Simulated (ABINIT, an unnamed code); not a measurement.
**A GW run on CsPbF3 (Pm-3m) in ABINIT, with inputs changed**

Aim: change inputs of a GW run on CsPbF3 (Pm-3m) and see what moves.

Main program and level: ABINIT 10.8.3; PBEsol and many-body steps on it, plane waves.

### 1. Set-up

The structure is cubic, space group Pm-3m (No. 221). The conventional cell has a = 4.775 Å, b = 4.775 Å, c = 4.775 Å, α = 90.00°, β = 90.00°, γ = 90.00°. Nearest to Cs lie 12 F at 3.38 Å. Nearest to Pb lie 6 F at 2.39 Å. Nearest to F lie 2 Pb at 2.39 Å and 4 Cs at 3.38 Å. Farther neighbours and most contacts between anions are not listed.

Coordinates:

```cif
data_structure
_symmetry_space_group_name_H-M 'Pm-3m'
_symmetry_Int_Tables_number 221
_cell_length_a 4.7748
_cell_length_b 4.7748
_cell_length_c 4.7748
_cell_angle_alpha 90.000
_cell_angle_beta 90.000
_cell_angle_gamma 90.000
_cell_volume 108.86
loop_
_atom_site_label
_atom_site_type_symbol
_atom_site_symmetry_multiplicity
_atom_site_Wyckoff_symbol
_atom_site_fract_x
_atom_site_fract_y
_atom_site_fract_z
_atom_site_occupancy
Cs1 Cs 1 b 0.50000 0.50000 0.50000 1
Pb1 Pb 1 a 0.00000 0.00000 0.00000 1
F1 F 3 d 0.50000 0.00000 0.00000 1
```

The cell and positions come from the Crystallography Open Database and are kept as given unless a step says otherwise. Spin-orbit coupling is left out unless a step names it.

### 2. Screening, 2×2×2 mesh, 94 bands, screening to 114.3 eV

This step: ABINIT 10.8.3; RPA screening on PBEsol, plane waves, norm-conserving pseudopotentials.

The RPA dielectric matrix is built and inverted for each q.

File run.abi:

```
acell 3*1.0 Angstrom
rprim 
  4.774800000000 0.000000000000 0.000000000000
  0.000000000000 4.774800000000 0.000000000000
  0.000000000000 0.000000000000 4.774800000000
ntypat 3
znucl 55 82 9
natom 5
typat 1 2 3 3 3
xred 
  0.500000000000 0.500000000000 0.500000000000
  0.000000000000 0.000000000000 0.000000000000
  0.500000000000 0.000000000000 0.000000000000
  0.000000000000 0.500000000000 0.000000000000
  0.000000000000 0.000000000000 0.500000000000
pp_dirpath "pseudos"
pseudos "Cs.upf, Pb.upf, F.upf"
ecut 36
ngkpt 2 2 2
nshiftk 1
shiftk 0 0 0
kptopt 1
chksymbreak 0
istwfk *1
occopt 1
irdwfk 1
optdriver 3
nband 94
ecuteps 4.2
inclvkb 2
awtr 1
symchi 1
indata_prefix "in"
outdata_prefix "out"
tmpdata_prefix "tmp"
```

The run is started by

```sh
OMP_NUM_THREADS=1 mpirun -n 4 abinit run.abi > log
```

Log:

```text
.Version 10.8.3 of ABINIT. v10.8.2 released Aug 2026.

 Symmetries : space group Pm -3 m (#221); Bravais cP (primitive cubic)
[... echo of the input left out ...]
== DATASET  1 ==================================================================
-   mpi_nproc: 4, omp_nthreads: 1 (-1 if OMP is not activated)

--- !DatasetInfo
iteration_state: {dtset: 1, }
dimensions: {natom: 5, nkpt: 4, mband: 94, nsppol: 1, nspinor: 1, nspden: 1, mpw: 7624, }
cutoff_energies: {ecut:  36.0, pawecutdg:  -1.0, }
electrons: {nelect:   4.40000000E+01, charge:   0.00000000E+00, occopt:   1.00000000E+00, tsmear:   1.00000000E-02, }

 SCREENING: Calculation of the susceptibility and dielectric matrices

 Based on a program developped by R.W. Godby, V. Olevano, G. Onida, and L. Reining.
 Incorporated in ABINIT by V. Olevano, G.-M. Rignanese, and M. Torrent.
.Using double precision arithmetic ; gwpc =  8

[... cell and pseudopotentials left out ...]
--------------------------------------------------------------------------------

 ==== K-mesh for the wavefunctions ====
 Number of points in the irreducible wedge :     4
[... list of points left out ...]
 Together with 48 symmetry operations and time-reversal symmetry
 yields     8 points in the full Brillouin Zone.

 ==== Q-mesh for the screening function ====
 Number of points in the irreducible wedge :     4
[... list of points left out ...]
 Together with 48 symmetry operations and time-reversal symmetry
 yields     8 points in the full Brillouin Zone.

 setmesh: FFT mesh size selected  =    36x   36x   36
          total number of points  =        46656

 vcoul_init : cutoff-mode = AUXILIARY_FUNCTION
 q-points for optical limit:   1
     1)      0.000010    0.000020    0.000030

- screening: taking advantage of time-reversal symmetry
- Maximum band index for partially occupied states nbvw = 22
- Remaining bands to be divided among processors   nbcw = 72
- Number of bands treated by each node ~18

 Number of electrons calculated from density =   44.0000; Expected =   44.0000
 average of density, n =  0.059895
 r_s =    1.5855
 omega_plasma =   23.6075 [eV]

 calculating chi0 at frequencies [eV] :
  1    0.000000E+00    0.000000E+00
  2    0.000000E+00    2.360755E+01

--------------------------------------------------------------------------------
  q-point number  1        q = ( 0.000000, 0.000000, 0.000000) [r.l.u.]
--------------------------------------------------------------------------------
[... chi0 elements left out ...]
 For q-point:  0.000010 0.000020 0.000030
  dielectric constant =   4.4464
  dielectric constant without local fields =   5.1510

  Average fulfillment of the sum rule on Im[epsilon] for q-point    1 :     46.22  [%]
[... wings left out ...]
  q-point number  2        q = ( 0.500000, 0.000000, 0.000000) [r.l.u.]
--------------------------------------------------------------------------------
[... chi0 elements left out ...]
  Average fulfillment of the sum rule on Im[epsilon] for q-point    2 :     56.53  [%]

 [... 2 further q-points ...]
```

It took 16 s on 4 MPI ranks of Arm Neoverse V2, shared host; peak memory 1.1 GiB; 63 s of CPU time.

This step gave:

```
ε∞ with local fields, on this mesh, along the program's q direction : 4.446
the same without local fields                                       : 5.151
plasma frequency                                                    : 23.61 eV
plane waves in the screening matrix                                 : 305
```

Local fields lower ε∞ by 14 %. On a Γ-centred mesh this coarse the value itself is usually too large, while a short band sum pulls it down.

### 3. Base

The self-energy is evaluated for the states that the input lists, and the levels follow from it, in one-shot runs by the linearised quasiparticle equation.

This step: G0W0 on PBEsol, plane waves, norm-conserving pseudopotentials.

run.abi, as its differences from that of step 2:

```diff
@@ -26,8 +26,17 @@
 irdwfk 1
-optdriver 3
+optdriver 4
 nband 94
+gwcalctyp 0
+ecutsigx 36
+symsigma 1
+nkptgw 2
+kptgw 
+  0.5000000000 0.5000000000 0.5000000000
+  0.0000000000 0.0000000000 0.0000000000
+bdgw 
+  19 25
+  20 25
 ecuteps 4.2
-inclvkb 2
-awtr 1
-symchi 1
+irdscr 1
+ppmodel 1
 indata_prefix "in"
```

Log:

```text
.Version 10.8.3 of ABINIT. v10.8.2 released Aug 2026.

 Symmetries : space group Pm -3 m (#221); Bravais cP (primitive cubic)
[... echo of the input left out ...]
== DATASET  1 ==================================================================
-   mpi_nproc: 4, omp_nthreads: 1 (-1 if OMP is not activated)

--- !DatasetInfo
iteration_state: {dtset: 1, }
dimensions: {natom: 5, nkpt: 4, mband: 94, nsppol: 1, nspinor: 1, nspden: 1, mpw: 7624, }
cutoff_energies: {ecut:  36.0, pawecutdg:  -1.0, }
electrons: {nelect:   4.40000000E+01, charge:   0.00000000E+00, occopt:   1.00000000E+00, tsmear:   1.00000000E-02, }

 SIGMA: Calculation of the GW corrections

 Based on a program developped by R.W. Godby, V. Olevano, G. Onida, and L. Reining.
 Incorporated in ABINIT by V. Olevano, G.-M. Rignanese, and M. Torrent.
.Using double precision arithmetic ; gwpc =  8

[... cell and pseudopotentials left out ...]
--------------------------------------------------------------------------------

 ==== K-mesh for the wavefunctions ====
 Number of points in the irreducible wedge :     4
[... list of points left out ...]
 Together with 48 symmetry operations and time-reversal symmetry
 yields     8 points in the full Brillouin Zone.

 ==== Q-mesh for screening function ====
 Number of points in the irreducible wedge :     4
[... list of points left out ...]
 Together with 48 symmetry operations and time-reversal symmetry
 yields     8 points in the full Brillouin Zone.

 vcoul_init : cutoff-mode = AUXILIARY_FUNCTION
 q-points for optical limit:   1
     1)      0.000010    0.000020    0.000030
 setmesh: FFT mesh size selected  =    50x   50x   50
          total number of points  =       125000

 Number of electrons calculated from density =   44.0000; Expected =   44.0000
 average of density, n =  0.059895
 r_s =    1.5855
 omega_plasma =   23.6075 [eV]

 === KS Band Gaps ===
  >>>> For spin  1
   Minimum direct gap =   2.5304 [eV], located at k-point      :   0.5000  0.5000  0.5000
   Fundamental gap    =   2.5304 [eV], Top of valence bands at :   0.5000  0.5000  0.5000
                                       Bottom of conduction at :   0.5000  0.5000  0.5000
 SIGMA fundamental parameters:
 PLASMON POLE MODEL  1
 number of plane-waves for SigmaX                 7521
 number of plane-waves for SigmaC and W            305
 number of plane-waves for wavefunctions          7521
 number of bands                                    94
 number of independent spin polarizations            1
 number of spinorial components                      1
 number of k-points in IBZ                           4
 number of q-points in IBZ                           4
 number of symmetry operations                      48
 number of k-points in BZ                            8
 number of q-points in BZ                            8
 number of frequencies for dSigma/dE                 9
 frequency step for dSigma/dE [eV]                0.25
 number of omega for Sigma on real axis              0
 max omega for Sigma on real axis  [eV]           0.00
 zcut for avoiding poles [eV]                     0.10

 EPSILON^-1 parameters (SCR file):
 dimension of the eps^-1 matrix on file            305
 dimension of the eps^-1 matrix used               305
 number of plane-waves for wavefunctions          7521
 number of bands                                    94
 number of q-points in IBZ                           4
 number of frequencies                               2
 number of real frequencies                          1
 number of imag frequencies                          1

 matrix elements of self-energy operator (all in [eV])

 Perturbative Calculation

--- !SelfEnergy_ee
iteration_state: {dtset: 1, }
kpoint     : [   0.500,    0.500,    0.500, ]
spin       : 1
KS_gap     :    2.530
QP_gap     :    4.113
Delta_QP_KS:    1.583
data: !SigmaeeData |
     Band     E0 <VxcDFT>   SigX SigC(E0)      Z dSigC/dE  Sig(E)    E-E0       E
       19  -0.527 -21.827 -29.360   6.104   0.758  -0.319 -22.910  -1.082  -1.610
       20  -0.527 -21.827 -29.360   6.104   0.758  -0.319 -22.910  -1.082  -1.610
       21  -0.527 -21.827 -29.360   6.104   0.758  -0.319 -22.910  -1.082  -1.610
       22   3.048 -21.458 -25.605   3.417   0.796  -0.257 -22.039  -0.581   2.467
       23   5.579  -9.904  -6.117  -2.608   0.850  -0.177  -8.902   1.002   6.581
       24   5.579  -9.904  -6.117  -2.608   0.850  -0.177  -8.902   1.002   6.581
[...]
--- !SelfEnergy_ee
iteration_state: {dtset: 1, }
kpoint     : [   0.000,    0.000,    0.000, ]
spin       : 1
KS_gap     :    8.096
QP_gap     :   10.028
Delta_QP_KS:    1.931
data: !SigmaeeData |
     Band     E0 <VxcDFT>   SigX SigC(E0)      Z dSigC/dE  Sig(E)    E-E0       E
[...]
23   7.407  -7.730  -3.425  -3.298   0.860  -0.163  -6.864   0.866   8.273
       24   7.539  -7.580  -3.310  -3.133   0.858  -0.165  -6.604   0.976   8.515
       25   7.539  -7.580  -3.310  -3.133   0.858  -0.165  -6.604   0.976   8.515

== END DATASET(S) ==============================================================
================================================================================

 -outvars: echo values of variables after computation  --------
           etotal      0.0000000000E+00
            nband          94
             nkpt           4
          spgroup         221
 [... the other variables as echoed above ...]

 Calculation completed.
```

Elapsed: 8.8 s, on 4 MPI ranks; peak memory 0.9 GiB; 35 s of CPU time.

This step gave:

* G0W0 gap on the points computed: 4.114 eV
* starting gap on the mesh: 2.530 eV
* k of the valence top: 0.5, 0.5, 0.5
* k of the conduction bottom: 0.5, 0.5, 0.5
* Z at the valence top: 0.796
* Z at the conduction bottom: 0.85
* least direct G0W0 gap on the computed points: 4.114 eV

The gap on the mesh goes from 2.53 eV to 4.11 eV, a correction of +1.58 eV.

### 4. Scissors in G

run.abi, as its differences from that of step 3:

```diff
@@ -41,2 +41,3 @@
 ppmodel 1
+mbpt_sciss 1.0 eV
 indata_prefix "in"
```

Log:

```text
.Version 10.8.3 of ABINIT. v10.8.2 released Aug 2026.

 Symmetries : space group Pm -3 m (#221); Bravais cP (primitive cubic)
[... echo of the input left out ...]
== DATASET  1 ==================================================================
-   mpi_nproc: 4, omp_nthreads: 1 (-1 if OMP is not activated)

--- !DatasetInfo
iteration_state: {dtset: 1, }
dimensions: {natom: 5, nkpt: 4, mband: 94, nsppol: 1, nspinor: 1, nspden: 1, mpw: 7624, }
cutoff_energies: {ecut:  36.0, pawecutdg:  -1.0, }
electrons: {nelect:   4.40000000E+01, charge:   0.00000000E+00, occopt:   1.00000000E+00, tsmear:   1.00000000E-02, }

 SIGMA: Calculation of the GW corrections

 Based on a program developped by R.W. Godby, V. Olevano, G. Onida, and L. Reining.
 Incorporated in ABINIT by V. Olevano, G.-M. Rignanese, and M. Torrent.
.Using double precision arithmetic ; gwpc =  8

[... cell and pseudopotentials left out ...]
--------------------------------------------------------------------------------

 ==== K-mesh for the wavefunctions ====
 Number of points in the irreducible wedge :     4
[... list of points left out ...]
 Together with 48 symmetry operations and time-reversal symmetry
 yields     8 points in the full Brillouin Zone.

 ==== Q-mesh for screening function ====
 Number of points in the irreducible wedge :     4
[... list of points left out ...]
 Together with 48 symmetry operations and time-reversal symmetry
 yields     8 points in the full Brillouin Zone.

 vcoul_init : cutoff-mode = AUXILIARY_FUNCTION
 q-points for optical limit:   1
     1)      0.000010    0.000020    0.000030
 setmesh: FFT mesh size selected  =    50x   50x   50
          total number of points  =       125000

 Number of electrons calculated from density =   44.0000; Expected =   44.0000
[...]
max omega for Sigma on real axis  [eV]           0.00
 zcut for avoiding poles [eV]                     0.10
 scissor energy [eV]                              1.00

 EPSILON^-1 parameters (SCR file):
 dimension of the eps^-1 matrix on file            305
 dimension of the eps^-1 matrix used               305
 number of plane-waves for wavefunctions          7521
 number of bands                                    94
 number of q-points in IBZ                           4
 number of frequencies                               2
 number of real frequencies                          1
 number of imag frequencies                          1

 matrix elements of self-energy operator (all in [eV])

 Perturbative Calculation

--- !SelfEnergy_ee
iteration_state: {dtset: 1, }
kpoint     : [   0.500,    0.500,    0.500, ]
spin       : 1
KS_gap     :    2.530
QP_gap     :    4.208
Delta_QP_KS:    1.677
data: !SigmaeeData |
     Band     E0 <VxcDFT>   SigX SigC(E0)      Z dSigC/dE  Sig(E)    E-E0       E
       19  -0.527 -21.827 -29.360   6.122   0.758  -0.318 -22.897  -1.070  -1.597
       20  -0.527 -21.827 -29.360   6.122   0.758  -0.318 -22.897  -1.070  -1.597
       21  -0.527 -21.827 -29.360   6.122   0.758  -0.318 -22.897  -1.070  -1.597
[...]
--- !SelfEnergy_ee
iteration_state: {dtset: 1, }
kpoint     : [   0.000,    0.000,    0.000, ]
spin       : 1
KS_gap     :    8.096
QP_gap     :   10.148
Delta_QP_KS:    2.051
data: !SigmaeeData |
     Band     E0 <VxcDFT>   SigX SigC(E0)      Z dSigC/dE  Sig(E)    E-E0       E
[...]
24   7.539  -7.580  -3.310  -3.144   0.859  -0.165  -6.472   1.108   8.648
       25   7.539  -7.580  -3.310  -3.144   0.859  -0.165  -6.472   1.108   8.648

== END DATASET(S) ==============================================================
================================================================================

 -outvars: echo values of variables after computation  --------
           etotal      0.0000000000E+00
            nband          94
             nkpt           4
          spgroup         221
 [... the other variables as echoed above ...]

 Calculation completed.
```

Run time: 8.7 s. Hardware: 4 MPI ranks; peak memory 0.9 GiB.

Numbers from this step:

* G0W0 gap on the points computed: 4.207 eV
* starting gap on the mesh: 2.530 eV
* k of the valence top: 0.5, 0.5, 0.5
* k of the conduction bottom: 0.5, 0.5, 0.5
* Z at the valence top: 0.797
* Z at the conduction bottom: 0.851
* least direct G0W0 gap on the computed points: 4.207 eV

(Part 1 of 2 ends here.)

[Paths, hosts, dates, memory and timing lines, banners, echoed tables and standing remarks are left out of the program output.]

[Logs are printed without paths, hosts, clocks, repeated set-up lines and the standing remarks that a program may print on its own settings, such as how far it seeks lower states.]

[Runs of the session that timed out or met a known fault of the program may be left out.]

[Hosts, paths, dates, database ids (printed as entryN), source tags and the programs' standing remarks are cut or masked in the printed files.]

[G0W0 gaps are taken among the corrected bands and points alone; a level outside them can change the order at an edge.]

[Where the unnamed code stands beside ABINIT at settings called matched, ABINIT's density can come from a denser mesh and the files from another edition; pairs whose starting gaps differed by over 0.03 eV were left out, so agreement reads better than it is.]
